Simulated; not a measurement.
# Moving the knobs of a GW run on InSe (layers cut from the bulk crystal)

A base run on InSe (layers cut from the bulk crystal), then changed inputs.

Program: an electronic-structure code. Level of theory: G0W0 on PBE, plane waves, PAW. Results are calculated unless marked as measured.

In doubt: GW ran without a cut-off Coulomb interaction for the vacuum (step 4), so the values of those runs are not to be relied on.

## (1) Set-up

The cell holds 4 atoms: 2 Se and 2 In. Cell: a = 4.028 Å, b = 4.028 Å, c = 34.000 Å, α = 90.0°, β = 90.0°, γ = 120.0°. It derives from InSe. Vacuum lies along c.

The structure was relaxed with PBE-D3(BJ). The runs that relaxed it are not among those shown. The default PAW set here is soft_1. Its files were made with PBE. The Coulomb interaction is cut off across the vacuum.

## (2) The base run: 3×3×1 mesh, 360 empty bands, screening to 48 eV

Now the one-shot GW correction: screening in the RPA, then the self-energy of the levels asked for.

The input, input.yaml:

```yaml
crystal:
  lattice:
    - [4.0283038166, 0.0, 0.0]
    - [-2.0141519083, 3.4886134394, 0.0]
    - [0.0, 0.0, 34.0]
  atoms:
    - { symbol: Se, position: [0.3333333333, 0.6666666667, 0.4208363843] }
    - { symbol: In, position: [0.6666666667, 0.3333333333, 0.4589065086] }
    - { symbol: In, position: [0.6666666667, 0.3333333333, 0.5410934914] }
    - { symbol: Se, position: [0.3333333333, 0.6666666667, 0.5791636157] }
  periodic: [true, true, false]
kpoints:
  mp_grid: { grid: [3, 3, 1] }
hamiltonian:
  xc: pbe
  pseudopotentials: { kind: paw, paw: { folder: "./paw" } }
scf:
  occupations: { method: fixed }
gw:
  n_empty_bands: 360
  ecut_chi: 48.0
  qp_bands: [v2, c2]
  qp_kpoints: band_edges
  screening: { model: contour_deformation }
```

Launch:

```console
$ dft run input.yaml --threads 3 --pin off --max-ram 92160MiB --backend cuda --events-out ev --progress --plain --runs-dir out --devices 1 --max-vram 13GiB
```

Numbers of over 12 decimals in the logs are rounded to 6 here.

Log:

```text
GPUs: using 1 of 1 available (devices: 1).
Engine: dft, x86_64-unknown-linux-gnu
Pseudopotentials: kind: paw
Pseudopotential: Se, paw, valence charge 16, recommended cutoff 420 eV (normal), <dir>
Pseudopotential: In, paw, valence charge 13, recommended cutoff 420 eV (normal), <dir>
Functional definition: PBE
  parameter kappa = 0.804
  parameter beta = 0.066725
  exchange = pbe_x(kappa = kappa, mu = beta*pi^2/3)
  correlation = pbe_c(beta = beta)
device memory: the entry about to start is reckoned to put 4.2 GiB on a device that reports 59.7 GiB free (of which the cap on the GPU budget leaves the run 13.0 GiB)
GPU FFT provider: cuFFT
GPU libraries: cuBLAS 13.8.2, cuFFT 12.4.0, cuSOLVER 12.3.4
Crystal: 4 atoms, lattice volume = 477.809 Å³
Basis set: ecut = 420 eV, 9353 PW (Γ)
Bands: 35, of which v1, the nominal top of the filled ones, is band 29 counted from 1 (28 counted from 0)
Symmetry: 12 space group operations
Space group: P-6m2 (ITA 187), of the structure as read, at distance tolerance 7.8e-5 Å
k-points: 3 of 9 (time reversal used)
Non-local potential: Se, projectors of the file, l = 0: 2, l = 1: 2, l = 2: 3, l = 3: 1
Non-local potential: In, projectors of the file, l = 0: 2, l = 1: 2, l = 2: 2, l = 3: 1
PAW form: soft (Blöchl's): semilocal exchange-correlation on the pseudo side does not see the compensation charge
PAW one-centre angular grid: Se, 590 points (default); XC on 64 Gauss nodes
PAW one-centre angular grid: In, 590 points (default); XC on 64 Gauss nodes
Initial density: superposition of atomic densities (neutral atoms: chi_scale 0, normalization atom)
Initial wavefunctions: pseudopotential atomic-orbital guess
GPU buffer pool allocated for 174960 grid points (all kernels)
GPU transforms: local potential and band sums: pruned to the plane-wave sphere, on 27×27×225
Functional: x = pbe(κ = 0.804, μ = 0.219515), c = pbe(β = 0.066725)
SCF iter   1: F=—  HF=-22136.283916 eV  |F-HF|=—  |Δ(HF+E_count)|=         —  Δρ=1.53e-2  dr2=2.25e0  ethr=3.10e-3  ⟨swp⟩=6.3  Hψ=428  notcnv=0  defer=12
preconditioner: auto → Resta (q_TF=auto, 1.920 Å⁻¹)  ε∞=1.6  [insulator: Δε(μ)=1.818 eV  Ē_g=13.590 eV  n_scr=62 (ndim 8)  ℏωp=10.5 eV  f_vac=0.731  ε∞_Penn≈1.6  vacuum switching on, ρ_ref=1.3e-2 e/Å³]
SCF iter   2: F=—  HF=-22135.877622 eV  |F-HF|=—  |Δ(HF+E_count)|=   4.06e-1  Δρ=8.13e-3  dr2=8.73e-1  ethr=3.10e-3  ⟨swp⟩=4.3  Hψ=213  notcnv=0  defer=12
SCF iter   3: F=—  HF=-22135.764888 eV  |F-HF|=—  |Δ(HF+E_count)|=   1.13e-1  Δρ=4.73e-3  dr2=1.63e-1  ethr=1.50e-3  ⟨swp⟩=3.7  Hψ=168  notcnv=0  defer=12
SCF iter   4: F=—  HF=-22135.754842 eV  |F-HF|=—  |Δ(HF+E_count)|=   1.00e-2  Δρ=1.95e-3  dr2=2.38e-2  ethr=2.81e-4  ⟨swp⟩=3.0  Hψ=163  notcnv=0  defer=12
[...]
Internal energy: -22135.753820 eV  (E = F + TS)
E sigma→0 (E₀):  -22135.753820 eV
Fermi energy:    -5.984427 eV
--- Per-component energies (eV) ---
  E_band       = -1628.433445
  E_kinetic    = 658.477802
  E_local      = -136203.580281  (includes V_loc(G=0)·N_el)
  E_nonlocal   = -54.456266
  E_hartree    = 67630.699517
  E_xc         = -455.430462
  E_vxc        = -358.553793  (∫ρ·V_xc dr)
  E_paw        = -12679.459400  (= ΣΔE_a)
  E_vpaw       = -931.724361  (= ΣTr[D̂ρ^β])
  E_aug_tail   = -0.000450  (compensation charges beyond the density's cutoff)
  E_ewald      = 58967.995719
  E_smearing   = -0.000000  (= −TS)
  E_closure    = 0.000000  (closes the sum)
  Σ components = -22135.753820   (vs F -22135.753820, Δ=0.00e0)
--- Band table (eV) ---
  k-point 0: bands = [... 25 lower, -6.3362, -6.2609, -6.2609, -5.9844, -4.2982, -3.0841, -0.8641 (-0.8641°), -0.8641 (-0.8641°), ... 2 higher]
  k-point 1: bands = [... 25 lower, -7.6007, -7.1609, -6.9997, -6.2561, -3.4126, -3.2785, -1.3860, -1.0975, ... 2 higher]
  k-point 2: bands = [... 25 lower, -8.6281, -7.6294, -7.1657, -6.9908, -3.3479, -2.8110, -1.8877, -0.8732, ... 2 higher]
  ° read free of the cell's end (the report's vacuum.weakly_bound_levels)
--- G₀W₀: contour deformation, 6 samples at zero and on the imaginary axis and 1 off it, 9 q-points, 360 empty bands' worth ---
  eigenvalues of the whole cell's RPA ε∞ on this k-mesh (on a slab, of 1 + 4πα/V) = 1.2083, 3.9823, 3.9823; static W/v taken at q = 0 is 0.425253
  band pass: the eigensolver left bands unlocked in 1 slot; of largest residual, k=1: 1 band unlocked, the lowest band 393 (counted from 1), max residual 4.57e-4 eV over all its bands; `*` marks the rows of those k-points, and any row can be off: every row's sums read bands of every k-point
  gw.qp_kpoints: band_edges: 2 of 3 stored k-points solved, in 1 pass; an edge of the gap read off the rows below is read off those points alone
    valence top: of the k-points left out ik 2 came nearest to being solved in a further pass, in band 29 (counted from 1, as in the quasiparticle table): it holds the edge there only if its correction is more favourable than any solved in that band by at least 1.006 eV; those differ by 0.093 eV
    conduction bottom: of the k-points left out ik 2 came nearest to being solved in a further pass, in band 30 (counted from 1, as in the quasiparticle table): it holds the edge there only if its correction is more favourable than any solved in that band by at least 0.836 eV; those differ by 0.115 eV
    ik  band        ε_KS         Σx   Σc(E_QP)       V_xc       Z   E_QP_lin       E_QP  E_QP is
     0    28     -6.2609   -18.2765     2.3559   -15.6250  0.7177    -6.5595    -6.5564  root
     0    29     -5.9844   -14.8362     1.3955   -13.2673  0.7312    -6.1587    -6.1578  root
     0    30     -4.2982    -9.7311    -3.0572   -13.2185  0.7499    -3.8627    -3.8680  root
     0    31     -3.0841    -7.8106    -3.7614   -12.0996  0.7413    -2.5512    -2.5565  root
     1    28     -6.9997   -17.6573     2.4784   -14.8214  0.7094    -7.3624    -7.3572  root *
     1    29     -6.2561   -15.4466     1.6208   -13.5593  0.7295    -6.5248    -6.5225  root *
     1    30     -3.4126    -6.9958    -3.3806   -10.6920  0.7534    -3.0939    -3.0970  root *
     1    31     -3.2785   -10.1731    -3.3220   -14.0838  0.7447    -2.6780    -2.6898  root *
[key lines of the parts left out:]
SCF converged after 9 iterations
Free energy (F): -22135.753820 eV
```

Run time: 28 s. Hardware: 1 × NVIDIA H100 80GB HBM3 (shared by 6 runs) with 3 threads of AMD EPYC 7R13 (Zen 3), shared host; peak memory 1.5 GiB; 9.3 s of CPU time.

In the SCF lines HF is the Harris–Foulkes energy and dr2 the Hartree energy of the density residual, in eV; the loop may stop once dr2 is under the threshold and the program's other checks hold. Hψ counts applications of the Hamiltonian.

This step gave:

* bands summed: 389
* plane waves in the screening matrix: 351
* q-points in the mesh: 9
* G0W0 gap on the mesh: 2.290 eV
* k of the valence top: 0, 0, 0
* k of the conduction bottom: 0, 0, 0
* starting gap on the mesh: 1.686 eV
* Z at the valence top: 0.7312
* Z at the conduction bottom: 0.7499
* least direct G0W0 gap on the computed points: 2.290 eV

The gap on the mesh goes from 1.69 eV to 2.29 eV, a correction of +0.60 eV. Between the two edge states, bare exchange in place of the xc potential would open the gap by 5.06 eV, and correlation takes back 4.45 eV.

## (3) Variant: taller cell

The cell differs from the one that the last finished run ended in (c 34.000 → 46.000 Å).

input.yaml, the sections that differ from step 2:

```yaml
crystal:
  lattice:
    - [4.0283038166, 0.0, 0.0]
    - [-2.0141519083, 3.4886134394, 0.0]
    - [0.0, 0.0, 46.0]
  atoms:
    - { symbol: Se, position: [0.3333333333, 0.6666666667, 0.4414877623] }
    - { symbol: In, position: [0.6666666667, 0.3333333333, 0.4696265498] }
    - { symbol: In, position: [0.6666666667, 0.3333333333, 0.5303734502] }
    - { symbol: Se, position: [0.3333333333, 0.6666666667, 0.5585122377] }
  periodic: [true, true, false]
gw:
  n_empty_bands: 488
  ecut_chi: 48.0
  qp_bands: [v2, c2]
  qp_kpoints: band_edges
  screening: { model: contour_deformation }
# kpoints, hamiltonian, scf: as in step 2
```

Log:

```text
GPUs: using 1 of 1 available (devices: 1).
[...]
GPU FFT provider: cuFFT
GPU libraries: cuBLAS 13.8.2, cuFFT 12.4.0, cuSOLVER 12.3.4
Crystal: 4 atoms, lattice volume = 646.447 Å³
Basis set: ecut = 420 eV, 12681 PW (Γ)
Bands: 35, of which v1, the nominal top of the filled ones, is band 29 counted from 1 (28 counted from 0)
Symmetry: 12 space group operations
[...]
k-points: 3 of 9 (time reversal used)
[...]
GPU buffer pool allocated for 233280 grid points (all kernels)
[...]
SCF iter   1: F=—  HF=-22136.284914 eV  |F-HF|=—  |Δ(HF+E_count)|=         —  Δρ=1.31e-2  dr2=2.25e0  ethr=3.10e-3  ⟨swp⟩=6.3  Hψ=425  notcnv=0  defer=12
[...]
SCF iter   9: F=-22135.753855 eV  HF=-22135.753855 eV  |F-HF|=1.24e-8  |Δ(HF+E_count)|=   1.58e-7  Δρ=2.37e-6  dr2=2.42e-8  ethr=1.72e-10  ⟨swp⟩=20.7  Hψ=556  notcnv=0
SCF 1 converged in 9 iterations: F = -22135.753855 eV  dr2 = 2.42e-8
[...]
NSCF: frozen V_eff on 3 k-points
[...]
G₀W₀ screening: q 1/3
[... further progress lines ...]
[...]
SCF converged after 9 iterations
Free energy (F): -22135.753855 eV
[...]
Internal energy: -22135.753855 eV  (E = F + TS)
E sigma→0 (E₀):  -22135.753855 eV
Fermi energy:    -5.984443 eV
[...]
--- Band table (eV) ---
  k-point 0: bands = [... 25 lower, -6.3362, -6.2609, -6.2609, -5.9844, -4.2982, -3.0841, -0.8641 (-0.8641°), -0.8641 (-0.8641°), ... 2 higher]
  k-point 1: bands = [... 25 lower, -7.6007, -7.1609, -6.9997, -6.2561, -3.4126, -3.2785, -1.3860, -1.0974, ... 2 higher]
  k-point 2: bands = [... 25 lower, -8.6281, -7.6294, -7.1658, -6.9908, -3.3479, -2.8110, -1.8878, -0.8732, ... 2 higher]
  ° read free of the cell's end (the report's vacuum.weakly_bound_levels)
[...]
0    28     -6.2609   -18.2765     2.3553   -15.6251  0.7178    -6.5601    -6.5570  root *
     0    29     -5.9844   -14.8363     1.3944   -13.2674  0.7313    -6.1599    -6.1590  root *
     0    30     -4.2982    -9.7311    -3.0592   -13.2186  0.7499    -3.8647    -3.8699  root *
     0    31     -3.0841    -7.8106    -3.7646   -12.0996  0.7413    -2.5536    -2.5597  root *
     1    28     -6.9997   -17.6574     2.4778   -14.8214  0.7094    -7.3631    -7.3579  root
     1    29     -6.2561   -15.4467     1.6197   -13.5593  0.7295    -6.5260    -6.5237  root
     1    30     -3.4126    -6.9958    -3.3829   -10.6921  0.7534    -3.0962    -3.0993  root
     1    31     -3.2785   -10.1731    -3.3237   -14.0839  0.7447    -2.6797    -2.6914  root
```

The job ended after 23 s (1 × NVIDIA H100 80GB HBM3 (shared by 6 runs) with 3 threads; peak memory 1.7 GiB; 16 s of CPU time).

The G0W0 gap on the mesh is 2.289 eV.

Against the base:

| setting | base | variant |
| --- | --- | --- |
| empty bands | 360 | 488 |
| cell height (Å) | 34.0 | 46.0 |

| quantity | variant | base |
| --- | --- | --- |
| starting gap on the mesh | 1.686 | 1.686 |
| G0W0 gap on the mesh | 2.289 | 2.290 |
| least direct G0W0 gap on the computed points | 2.289 | 2.290 |
| Z at the valence top | 0.731 | 0.731 |
| Z at the conduction bottom | 0.750 | 0.750 |

## (4) Variant: repeated sheets, Coulomb interaction not cut

The cell differs from the one that the last finished run ended in (c 46.000 → 21.400 Å).

input.yaml, the sections that differ from step 3:

```yaml
crystal:
  lattice:
    - [4.0283038166, 0.0, 0.0]
    - [-2.0141519083, 3.4886134394, 0.0]
    - [0.0, 0.0, 21.4]
  atoms:
    - { symbol: Se, position: [0.3333333333, 0.6666666667, 0.3742260312] }
    - { symbol: In, position: [0.6666666667, 0.3333333333, 0.4347112753] }
    - { symbol: In, position: [0.6666666667, 0.3333333333, 0.5652887247] }
    - { symbol: Se, position: [0.3333333333, 0.6666666667, 0.6257739688] }
  periodic: [true, true, true]
gw:
  n_empty_bands: 227
  ecut_chi: 48.0
  qp_bands: [v2, c2]
  qp_kpoints: band_edges
  screening: { model: contour_deformation }
# kpoints, hamiltonian, scf: as in step 3
```

Log:

```text
GPUs: using 1 of 1 available (devices: 1).
[...]
GPU FFT provider: cuFFT
GPU libraries: cuBLAS 13.8.2, cuFFT 12.4.0, cuSOLVER 12.3.4
Crystal: 4 atoms, lattice volume = 300.738 Å³
Basis set: ecut = 420 eV, 5927 PW (Γ)
Bands: 35, of which v1, the nominal top of the filled ones, is band 29 counted from 1 (28 counted from 0)
Symmetry: 12 space group operations
[...]
k-points: 3 of 9 (time reversal used)
[...]
GPU buffer pool allocated for 104976 grid points (all kernels)
[...]
SCF iter   1: F=—  HF=-22136.283989 eV  |F-HF|=—  |Δ(HF+E_count)|=         —  Δρ=1.93e-2  dr2=2.25e0  ethr=3.10e-3  ⟨swp⟩=4.7  Hψ=389  notcnv=0  defer=12
[...]
SCF iter   9: F=-22135.753835 eV  HF=-22135.753835 eV  |F-HF|=6.62e-10  |Δ(HF+E_count)|=   1.82e-7  Δρ=1.23e-6  dr2=4.83e-9  ethr=1.72e-10  ⟨swp⟩=12.3  Hψ=425  notcnv=0
SCF 1 converged in 9 iterations: F = -22135.753835 eV  dr2 = 4.83e-9
[...]
G₀W₀ screening: q 1/3
[... further progress lines ...]
[...]
SCF converged after 9 iterations
Free energy (F): -22135.753835 eV
[...]
Internal energy: -22135.753835 eV  (E = F + TS)
E sigma→0 (E₀):  -22135.753835 eV
Fermi energy:    -1.196472 eV
[...]
--- Band table (eV) ---
  k-point 0: bands = [... 25 lower, -1.5482, -1.4729, -1.4729, -1.1965, 0.4897, 1.7038, 3.9238, 3.9238, ... 2 higher]
  k-point 1: bands = [... 25 lower, -2.8127, -2.3729, -2.2117, -1.4681, 1.3753, 1.5095, 3.4020, 3.6905, ... 2 higher]
  k-point 2: bands = [... 25 lower, -3.8401, -2.8414, -2.3778, -2.2028, 1.4401, 1.9770, 2.9002, 3.9148, ... 2 higher]
[...]
0    28     -1.4729   -18.3075     2.4407   -15.6251  0.7190    -1.7165    -1.7146  root
     0    29     -1.1965   -15.1200     1.5685   -13.2672  0.7324    -1.4830    -1.4807  root
     0    30      0.4897    -9.5309    -3.1478   -13.2183  0.7511     1.0374     1.0293  root
     0    31      1.7038    -7.7865    -3.7897   -12.0995  0.7428     2.2328     2.2271  root
     1    28     -2.2117   -17.6994     2.5657   -14.8214  0.7105    -2.5278    -2.5241  root
     1    29     -1.4681   -15.6260     1.7591   -13.5593  0.7307    -1.7785    -1.7757  root
     1    30      1.3753    -6.9427    -3.4224   -10.6919  0.7547     1.7053     1.7021  root
     1    31      1.5095   -10.0413    -3.3835   -14.0838  0.7459     2.1826     2.1685  root
```

It took 20 s on 1 × NVIDIA H100 80GB HBM3 (shared by 6 runs) with 3 threads; peak memory 1.2 GiB; 6.7 s of CPU time.

Against the base:

| setting | base | variant |
| --- | --- | --- |
| empty bands | 360 | 227 |
| cell height (Å) | 34.0 | 21.4 |
| Coulomb cut-off | across the vacuum | none |

| quantity | variant | base |
| --- | --- | --- |
| starting gap on the mesh | 1.686 | 1.686 |
| G0W0 gap on the mesh | 2.510 | 2.290 |
| least direct G0W0 gap on the computed points | 2.510 | 2.290 |
| Z at the valence top | 0.732 | 0.731 |
| Z at the conduction bottom | 0.751 | 0.750 |

## (5) Summary of results

- base: 2.29 eV, 28 s
- taller cell: 2.29 eV, 23 s
- repeated sheets, Coulomb interaction not cut: 2.51 eV, 20 s

Taller cell: the gap moves by −0.001 eV. The variant differs from the base in empty bands and cell height together, so the change can't be laid to one of them. Repeated sheets, Coulomb interaction not cut: the gap moves by +0.22 eV; such settings are too crude to quote. The variant differs from the base in empty bands, cell height and Coulomb cut-off together, so the change can't be laid to one of them. All runs here use a coarse mesh and modest cutoffs; they test settings and are not final values. The mesh in the plane is coarse for a sheet; gap and any exciton binding can still move on denser ones. The many-body steps are scalar-relativistic: spin-orbit coupling is not in them.

[Paths, hosts, dates, memory and timing lines, banners, echoed tables and standing remarks are left out of the program output.]

[Logs are printed without paths, hosts, clocks, repeated set-up lines and the standing remarks that a program may print on its own settings, such as how far it seeks lower states.]

[Runs of the session that timed out or met a known fault of the program may be left out.]

[Cells called generated may have been cut or substituted from an entry of the Crystallography Open Database or the Materials Project.]

[Hosts, paths, dates, database ids (printed as entryN), source tags and the programs' standing remarks are cut or masked in the printed files.]
